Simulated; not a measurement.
An input for the program (HfO2 (P2_1/c)):

```yaml
crystal:
  lattice:
    - [5.16918, 0.0, 0.0]
    - [0.0, 5.237557, 0.0]
    - [-0.8672496904, 0.0, 5.266005812]
  atoms:
    - { symbol: Hf, position: [0.2755203869, 0.0427917412, 0.2084812431] }
    - { symbol: Hf, position: [0.7244796131, 0.5427917412, 0.2915187569] }
    - { symbol: Hf, position: [0.7244796131, 0.9572082588, 0.7915187569] }
    - { symbol: Hf, position: [0.2755203869, 0.4572082588, 0.7084812431] }
    - { symbol: O, position: [0.4497578707, 0.7576359636, 0.4767900798] }
    - { symbol: O, position: [0.5502421293, 0.2576359636, 0.0232099202] }
    - { symbol: O, position: [0.5502421293, 0.2423640364, 0.5232099202] }
    - { symbol: O, position: [0.4497578707, 0.7423640364, 0.9767900798] }
    - { symbol: O, position: [0.068270057, 0.3308605042, 0.346789595] }
    - { symbol: O, position: [0.931729943, 0.8308605042, 0.153210405] }
    - { symbol: O, position: [0.931729943, 0.6691394958, 0.653210405] }
    - { symbol: O, position: [0.068270057, 0.1691394958, 0.846789595] }
kpoints:
  mp_grid: { grid: [4, 4, 4] }
  band_path:
    path:
      - [0.0, 0.0, 0.0]
      - [0.0, 0.5, 0.0]
      - [0.0, 0.5, 0.5]
      - [0.0, 0.0, 0.5]
      - [-0.5, 0.0, 0.5]
      - [-0.5, 0.5, 0.5]
      - [-0.5, 0.5, 0.0]
      - [-0.5, 0.0, 0.0]
    npoints: 1
hamiltonian:
  xc: hse06
  pseudopotentials: { kind: paw, paw: { folder: soft_1 } }
scf:
  occupations: { method: fixed }
  n_extra_bands: 8
output:
  eigenvalues: true
```

```sh
dft run input.yaml --threads 2 --pin off --max-ram 73728MiB --backend cuda --events-out ev --progress --plain --runs-dir out --devices 1 --max-vram 13GiB
```

Q: Estimate wall time and host memory on 1 × NVIDIA H100 80GB HBM3 (shared by 6 runs) with 2 threads of AMD EPYC 7R13 (Zen 3), shared host.

It took 88 s; on shared hardware allow 44 s to 2.9 min. Peak host memory was 2.0 GiB. The sizes that set the cost: 2801 plane waves a state, 30 irreducible k points and 20 SCF cycles.

Exact exchange couples every pair of k points and filled bands, so it costs far more than a semilocal run.

[Paths, hosts, dates, memory and timing lines, banners, echoed tables and standing remarks are left out of the program output.]

[Logs are printed without paths, hosts, clocks, repeated set-up lines and the standing remarks that a program may print on its own settings, such as how far it seeks lower states.]

[Runs of the session that timed out or met a known fault of the program may be left out.]

[Cells called generated may have been cut or substituted from an entry of the Crystallography Open Database or the Materials Project.]

[Hosts, paths, dates, database ids (printed as entryN), source tags and the programs' standing remarks are cut or masked in the printed files.]
